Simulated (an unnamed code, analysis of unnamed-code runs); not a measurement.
# Zn_Al in Al2ZnS4 (Fd-3m), charge 0, part 2 of 2

Wanted: the geometry of Zn_Al at charge 0 in Al2ZnS4 (Fd-3m), and the states that it brings. We take a cell of 56 host atoms with 1 Al taken out and 1 Zn put in.

unnamed code; plane-wave PAW DFT, PBEsol; relaxation and single points of a defect supercell.

So far: Starting point; Relaxation, PBEsol.

**3. Single point on the relaxed structure**

Level of this step: plane-wave PAW DFT, PBEsol; single point of a neutral defect supercell on the structure relaxed with PBEsol; PAW set soft_1 (unnamed code).

Defect states can disperse in a cell of this size, so the energy is taken again at a 2×2×2 shifted mesh, on the relaxed structure. This run also reports how far each state near the gap is spread, and the spin density at the nuclei.

The sampling is now a 2×2×2 shifted mesh.

File q0_M1.point/input.yaml:

```yaml
crystal:
  checkpoint: "../q0_M1.relax_smeared.run"
  host: checkpoint
basis:
  ecutwfc: 420
  xc_grid: 2
hamiltonian:
  xc: pbesol
  pseudopotentials: { kind: paw, paw: { folder: soft_1 }, xc_functional: pbe }
kpoints:
  mp_grid: { grid: [2, 2, 2], shift: [0.5, 0.5, 0.5] }
magnetization:
  spin_polarized: true
  initial_magnetization: 1
  spin_locking: { lock_magnetization: hard }
scf:
  occupations: { method: fermi_dirac, width: 0.01 }
  max_iter: 60
output:
  forces: true
  eigenvalues: true
  charged_corrections:
    epsilon: 6.54
    static_epsilon: 11.03
    defect_position: [0.625, 0.625, 0.625]
  eigenstates: { localisation: true }
  populations: true
  efg: {}
  band_densities: [{ bands: [v1, v1] }, { bands: [c1, c1] }]
  write_density: true
  write_potential: true
  volumetric_format: npy
  elf: true
checkpoint:
  read: "../q0_M1.relax_smeared.run"
  write: "../q0_M1.point.run"
  compress: false
  write_wavefunctions: false
  write_every: 100000
```

Started as:

```bash
dft run input.yaml --threads 4 --pin off --max-ram 7536MiB --backend cpu --events-out ev --progress --plain --runs-dir out
```

Numbers of over 12 decimals in the logs are rounded to 6 here.

Log:

```text
[...]
crystal.checkpoint: the structure is that of <dir>, a `relax` run, at its step 4: its result, under pbesol at a charge of 0 e; 56 atoms read, 0 with a starting moment; crystal.structure_sha256 for this input is
[...]
Crystal: 56 atoms, lattice volume = 992.076 Å³
Basis set: ecut = 420 eV, 19381 PW (Γ), exchange–correlation on 144×144×144 points (8 copies of the dense FFT grid, shifted against one another)
Bands: 229, of which v1, the nominal top of the filled ones, is band 173 counted from 1 (172 counted from 0)
Symmetry: 1 space group operations
[...]
k-points: 4 of 8 (time reversal used)
[...]
Stability of the state it starts from, as read at its close in the collinear treatment: not read negative (Ritz values of 1 − χ₀K, real part plus size of imaginary part, from 1.2 to 1.3, by its mixing steps under no symmetry); [...]
Starting moments: Σ|m| = 1 μB on 56 of 56 sites; this step starts from the density that it was given
[...]
iter 1 solved again at ethr=2.43e-5 eV; its pass at ethr=3.10e-3 eV (dr2=8.38e-2 eV) is discarded
[...]
SCF iter   9: F=-65770.160524 eV  HF=-65770.160524 eV  |F-HF|=2.44e-9  |Δ(HF+E_count)|=   1.43e-8  Δρ=5.58e-7 (↑4.63e-7 ↓5.58e-7)  dr2=1.05e-8  dr2_m=1.36e-10  M=1.000 μB ∫|m|=1.059 μB  ethr=2.90e-11  ⟨swp⟩=22.5  Hψ=16546  notcnv=0
SCF 1 converged in 9 iterations: F = -65770.160524 eV  dr2 = 1.05e-8
[...]
SCF converged after 9 iterations
[...]
Magnetization: 1.0000 μB (173.0000 up, 172.0000 down)
Absolute magnetization: 1.0605 μB (∫|ρ↑−ρ↓|, with the PAW one-centre terms)
[...]
Per-site moments (μB) at R_I (Å): [(-2.630419844850448e-5, 0.986738), (-1.5661045683983282e-6, 0.991375), (-1.5186874762523176e-6, 0.991404), [... 53 left out ...]
Free energy (F): -65770.160524 eV
[...]
Internal energy: -65770.154815 eV  (E = F + TS)
E sigma→0 (E₀):  -65770.157669 eV
Entropy (-TS):   -0.005709 eV (-0.102 meV/atom)
Fermi energy:    6.328177 (↑ 7.615334, ↓ 6.328177) eV
[...]
--- Forces (eV/Å), atoms counted from 1 ---
  atom   1  Al     0.06983018     0.07103148    -0.03501300
  atom   2  Al    -0.00764046     0.00819615     0.00000618
  [... 5 atoms left out ...]
  atom   8  Al    -0.07104942     0.03448229    -0.06976358
  [... 3 atoms left out ...]
  atom  12  Zn    -0.00027192     0.00024103     0.00007447
  [... 2 atoms left out ...]
  atom  15  Al    -0.03422397     0.07095303     0.06998686
  [... 10 atoms left out ...]
  atom  26  S     -0.02568494     0.02616103     0.02623623
  [... 13 atoms left out ...]
  atom  40  S      0.02695029    -0.02649824    -0.02716079
  [... 3 atoms left out ...]
  atom  44  S     -0.02621185     0.02547456    -0.02535249
  [... 3 atoms left out ...]
  atom  48  S     -0.02619567    -0.02592352     0.02558669
  [... 2 atoms left out ...]
  atom  51  S      0.02560499    -0.02604693     0.02665896
  [... 4 atoms left out ...]
  atom  56  S      0.02555653     0.02716319    -0.02572439
  max |Σ_I F_I| component: 2.13e-6 eV/Å
--- PAW observables at the nuclei: V_zz in 10²¹ V/m², potentials from the cell's mean, atoms counted from 1 ---
  atom   1  Al V_zz =    +0.232217   η = 0.8349   by run symmetry: allowed
            electrostatic potential = -1227.711139 V   contact ρ = 10084.139352 e/Å³   contact ρ_s (e/Å³): all electrons -0.036048, valence -0.036125
  [... 12 lines on atoms farther from the defect left out ...]
  atom   8  Al V_zz =    +0.232782   η = 0.8322   by run symmetry: allowed
[...]
atom  12  Zn V_zz =    -0.026869   η = 0.0844   by run symmetry: allowed
[...]
atom  15  Al V_zz =    +0.232387   η = 0.8342   by run symmetry: allowed
[...]
atom  26  S  V_zz =    +2.611636   η = 0.7294   by run symmetry: allowed
[...]
atom  40  S  V_zz =    +2.610850   η = 0.7267   by run symmetry: allowed
[...]
atom  44  S  V_zz =    +2.611795   η = 0.7296   by run symmetry: allowed
[...]
atom  48  S  V_zz =    +2.611542   η = 0.7277   by run symmetry: allowed
[...]
atom  51  S  V_zz =    +2.611064   η = 0.7262   by run symmetry: allowed
[...]
atom  56  S  V_zz =    +2.611266   η = 0.7276   by run symmetry: allowed
[...]
--- Band table (eV; the first three rows and the last of 8) ---
[...]
[... further k-points left out ...]
--- Löwdin populations: 56 sites ---
  site symbol       q [e]    m [muB]
     0     Al      2.5770    -0.0031
     1     Al      2.5638    -0.0009
  [... 5 atoms left out ...]
     7     Al      2.5770    -0.0031
  [... 3 atoms left out ...]
    11     Zn     10.6555     0.0177
  [... 2 atoms left out ...]
    14     Al      2.5770    -0.0031
  [... 10 atoms left out ...]
    25      S      6.5781     0.1015
  [... 13 atoms left out ...]
    39      S      6.5782     0.1013
  [... 3 atoms left out ...]
    43      S      6.5781     0.1015
  [... 3 atoms left out ...]
    47      S      6.5782     0.1014
  [... 2 atoms left out ...]
    50      S      6.5783     0.1012
  [... 4 atoms left out ...]
    55      S      6.5782     0.1014
  spilling = 0.010156 (of n_electrons = 345.000000)
--- Band densities, each state counted as filled ---
  window                                       electrons  max residual (eV)  cut levels
  bands: [v1, v1]                    1.000000 + 1.000000             2.8e-6           2
  bands: [c1, c1]                    1.000000 + 1.000000             2.0e-4           0
```

The job ended after 2.3 min (4 threads of Arm Neoverse V2, shared host; peak memory 4.5 GiB; 8.7 min of CPU time).

Under PBEsol at a 2×2×2 shifted mesh the largest force component on this structure is 0.07 eV/Å.

From eigenstates.tsv, first k-point; energies on the run's zero. The participation number counts the atoms that a state is spread over, of 56; bands count from 0.

```csv
spin,band,energy (eV),occupation,participation,largest share on,share
down,167,5.943,1.00,30.0,S32,0.08
down,168,5.984,1.00,35.7,S31,0.04
down,169,6.130,1.00,34.3,S44,0.05
down,170,6.130,1.00,34.3,S31,0.05
down,171,6.300,0.94,15.1,S48,0.15
down,172,6.300,0.94,15.1,S26,0.14
down,173,9.011,0.00,41.7,Al9,0.05
down,174,9.218,0.00,42.7,Al2,0.04
down,175,9.218,0.00,42.7,Al5,0.05
down,176,9.831,0.00,48.7,Zn17,0.04
down,177,9.917,0.00,38.1,Zn17,0.06
up,167,5.905,1.00,29.6,S32,0.07
up,168,5.969,1.00,35.6,S31,0.04
up,169,6.094,1.00,31.4,S44,0.05
up,170,6.094,1.00,31.4,S26,0.06
up,171,6.218,1.00,21.7,S48,0.12
up,172,6.218,1.00,21.7,S44,0.09
up,173,9.001,0.00,41.7,Al9,0.05
up,174,9.210,0.00,42.6,Al2,0.04
up,175,9.210,0.00,42.6,Al5,0.05
up,176,9.821,0.00,48.9,Zn17,0.04
up,177,9.904,0.00,38.1,Zn17,0.05
```

Löwdin populations of the atoms near the centre, and their excess over far atoms of the same element, which can also hold differences between inequivalent host sites (the log counts sites from 0):

```csv
atom,distance from the centre (Å),electrons,excess
Zn12,0.02,10.656,-0.040
S51,2.44,6.578,0.147
S48,2.46,6.578,0.147
S26,2.46,6.578,0.147
S40,2.46,6.578,0.147
S56,2.46,6.578,0.147
S44,2.47,6.578,0.147
Al1,3.52,2.577,0.012
```

The largest moments in the atoms' spheres: S26 0.06, S44 0.06, S56 0.06, S48 0.06, S40 0.06, S51 0.06 μB.

Isotropic hyperfine couplings from the contact spin densities (Fermi contact term with core polarisation, no dipolar part), the largest:

```csv
atom,isotope,distance from the centre (Å),contact spin density (e/Å³),A (MHz)
Zn12,67Zn,0.02,-0.578,-24.0
Al6,27Al,3.53,-0.0361,-6.2
Al16,27Al,3.54,-0.0361,-6.2
Al4,27Al,3.54,-0.0361,-6.2
Al1,27Al,3.52,-0.0360,-6.2
Al8,27Al,3.53,-0.0360,-6.2
Al15,27Al,3.52,-0.0360,-6.2
S26,33S,2.46,0.116,5.9
S44,33S,2.47,0.116,5.9
S48,33S,2.46,0.116,5.9
```

Spin density in the ac plane at fractional y = 0.625, through the centre, with atoms of Al and Zn and S within 0.45 Å of it.

Values in units of 1e-2 e/Å³, 13 rows by 16 columns, each cell a mean:
```
0.1 0.2 0.7 0.3 0.0 0.0 0.0 0.0 0.1 1.0 2.6 1.1 0.1 0.0 0.1 0.0
0.5 0.6 0.4 0.4 0.0 0.0 0.0 0.0 0.2 1.0 1.3 0.4 0.0 0.0 0.0 0.1
0.1 0.3 0.1 0.0 0.0 0.0 0.0 0.0 0.4 2.7 3.4 0.7 0.0 0.0 0.0 0.0
0.1 0.0 0.0 0.0 0.1 0.0 0.5 0.6 0.0 0.2 0.3 0.0 0.3 0.3 0.6 0.8
0.4 0.0 0.0 0.2 1.2 1.5 2.2 3.3 0.2 4.1 8.2 0.2 2.0 3.1 1.5 2.3
0.2 0.0 0.0 0.2 1.2 2.2 0.8 1.7 0.1 1.0 2.2 0.0 1.1 2.2 0.3 0.6
0.0 0.0 0.1 0.0 0.1 0.2 0.0 0.1 0.2 1.1 1.4 0.4 0.1 0.1 0.0 0.0
0.1 0.2 0.5 0.6 0.1 0.0 0.0 0.0 0.1 1.9 3.3 0.9 0.1 0.0 0.0 0.0
0.3 0.8 0.3 0.4 0.1 0.0 0.0 0.0 0.6 2.4 1.3 0.1 0.0 0.0 0.0 0.0
0.1 0.3 0.2 0.0 0.0 0.2 0.2 0.0 0.3 1.2 0.9 0.2 0.0 0.0 0.1 0.1
0.1 0.0 0.0 0.0 0.1 0.3 0.8 0.2 0.0 0.1 0.1 0.0 0.0 0.2 0.7 0.5
0.1 0.0 0.0 0.1 0.4 0.7 0.3 0.1 0.0 0.0 0.0 0.0 0.1 0.5 0.3 0.4
0.0 0.1 0.1 0.0 0.1 0.4 0.2 0.0 0.0 0.2 0.4 0.2 0.0 0.5 0.5 0.1
```
Columns run along a (10.0 Å), rows up along c (10.0 Å). Atoms in or near the plane, at fractional coordinates: Al at (0.37, 0.37), Al at (0.88, 0.87), Al at (0.13, 0.12), Zn at (0.63, 0.62), S at (0.38, 0.61), S at (0.88, 0.12), S at (0.37, 0.13), S at (0.87, 0.64), S at (0.13, 0.36), S at (0.64, 0.87), S at (0.12, 0.88), S at (0.61, 0.38).

ELF in the ac plane at fractional y = 0.625, through the centre, with atoms of Al and Zn and S within 0.45 Å of it. It is the smooth field of the valence electrons, not physical close to the nuclei.

Values, 13 rows by 16 columns, each cell a mean:
```
0.61 0.76 0.79 0.65 0.14 0.08 0.13 0.14 0.41 0.77 0.75 0.71 0.42 0.39 0.45 0.34
0.88 0.41 0.37 0.77 0.29 0.03 0.02 0.14 0.67 0.62 0.20 0.83 0.77 0.13 0.07 0.55
0.57 0.73 0.76 0.53 0.18 0.13 0.11 0.06 0.44 0.79 0.75 0.68 0.38 0.41 0.48 0.35
0.14 0.18 0.23 0.17 0.32 0.64 0.69 0.47 0.18 0.24 0.26 0.20 0.42 0.80 0.86 0.61
0.34 0.03 0.03 0.19 0.69 0.62 0.40 0.83 0.28 0.05 0.02 0.16 0.72 0.48 0.33 0.78
0.24 0.08 0.05 0.12 0.61 0.71 0.58 0.75 0.25 0.10 0.08 0.16 0.60 0.76 0.74 0.68
0.21 0.48 0.54 0.32 0.29 0.73 0.79 0.37 0.30 0.57 0.59 0.36 0.13 0.33 0.38 0.21
0.59 0.75 0.54 0.83 0.62 0.17 0.14 0.48 0.82 0.54 0.55 0.74 0.23 0.02 0.04 0.14
0.63 0.66 0.38 0.81 0.63 0.17 0.14 0.50 0.84 0.58 0.60 0.73 0.25 0.05 0.02 0.10
0.30 0.79 0.84 0.49 0.30 0.69 0.77 0.37 0.30 0.57 0.60 0.33 0.18 0.34 0.39 0.20
0.52 0.26 0.28 0.40 0.72 0.65 0.67 0.70 0.17 0.06 0.09 0.14 0.49 0.78 0.67 0.78
0.73 0.12 0.09 0.54 0.87 0.50 0.50 0.77 0.26 0.04 0.02 0.12 0.65 0.59 0.21 0.83
0.30 0.56 0.65 0.34 0.42 0.67 0.70 0.40 0.17 0.25 0.28 0.13 0.36 0.82 0.85 0.61
```
Columns run along a (10.0 Å), rows up along c (10.0 Å). Atoms in or near the plane, at fractional coordinates: Al at (0.37, 0.37), Al at (0.88, 0.87), Al at (0.13, 0.12), Zn at (0.63, 0.62), S at (0.38, 0.61), S at (0.88, 0.12), S at (0.37, 0.13), S at (0.87, 0.64), S at (0.13, 0.36), S at (0.64, 0.87), S at (0.12, 0.88), S at (0.61, 0.38).

ELF of down spins in the ac plane at fractional y = 0.625, through the centre, with atoms of Al and Zn and S within 0.45 Å of it. It is the smooth field of the valence electrons, not physical close to the nuclei.

Ten even steps from '0' (0.00) to '9' (0.90), each cell a mean:
```
4799985101221125788753358742
8975787300000148977997411125
9940288410000269721799701028
9964697410000168732898500027
6888985211000037998875335433
1356642123432014677532379962
1012211247886411222213699985
3000012589889731100125875687
5100003686228941000026940278
4100002686127841000126974698
2110001489888731111114788985
1133321259997312333311356642
2478874236874236899741012211
4898798741112589767873000001
6872189960103899403884100002
6872279850002799626974100001
4798887533443468889852110000
1589974237985224676421134321
2368742479998410122112478875
7421125897578720000014798799
9611038993038841000026872279
8510027996479731000015872279
5334434688898521110003798887
2379962136664212344211589974
```
Columns run along a (10.0 Å), rows up along c (10.0 Å). Atoms in or near the plane, at fractional coordinates: Al at (0.37, 0.37), Al at (0.88, 0.87), Al at (0.13, 0.12), Zn at (0.63, 0.62), S at (0.38, 0.61), S at (0.88, 0.12), S at (0.37, 0.13), S at (0.87, 0.64), S at (0.13, 0.36), S at (0.64, 0.87), S at (0.12, 0.88), S at (0.61, 0.38).

**4. What came out**

| Property | Result |
| --- | --- |
| charge | 0 |
| total moment | 1.00 μB, locked in the input |
| energy gained in the first finished relaxation of this state as set up | 0.65 eV, from the randomly displaced start |
| largest displacement from the ideal sites | 0.06 Å |
| neighbours of Zn12 | S 2.46, S 2.46, S 2.46, S 2.46, S 2.46, S 2.46 Å |
| move of Zn12 off its site | 0.00 Å |
| states at the filling edge | filled in part |
| largest moment in an atom's sphere | 0.06 μB on S26; 5 others come within a tenth of that |

In words: At charge 0 the cell relaxes by 0.65 eV from its start (a figure that depends in part on that start) in its first finished relaxation; after the last one (PBEsol) atoms stand up to 0.06 Å from the ideal sites. place-levels (PBEsol) holds charge 0 at 1 μB, and puts (0/−1) at 0.33 eV above the valence top, with a gap of 2.37 eV. The energy fell by 0.651 eV from the randomly displaced start; against the sites as typed, S51 ends farthest off, by 0.06 Å, once the mean shift is taken out. Under PBEsol at a 2×2×2 shifted mesh, some levels at the filling edge are filled in part, under a smearing of 0.01 eV. Limits: PBEsol makes the gap too small and tends to spread out bound carriers.

[Logs are printed without paths, hosts, clocks, repeated set-up lines and the standing remarks that a program may print on its own settings, such as how far it seeks lower states.]

[Hosts, paths, dates, database ids (printed as entryN), source tags and the programs' standing remarks are cut or masked in the printed files.]

[A defect's name tells the site on which it was built; relaxed atoms can leave that site.]

[For some hosts the program warned that the k-mesh of the response run may be too coarse for force constants and the static dielectric constant; such warnings are not shown here.]
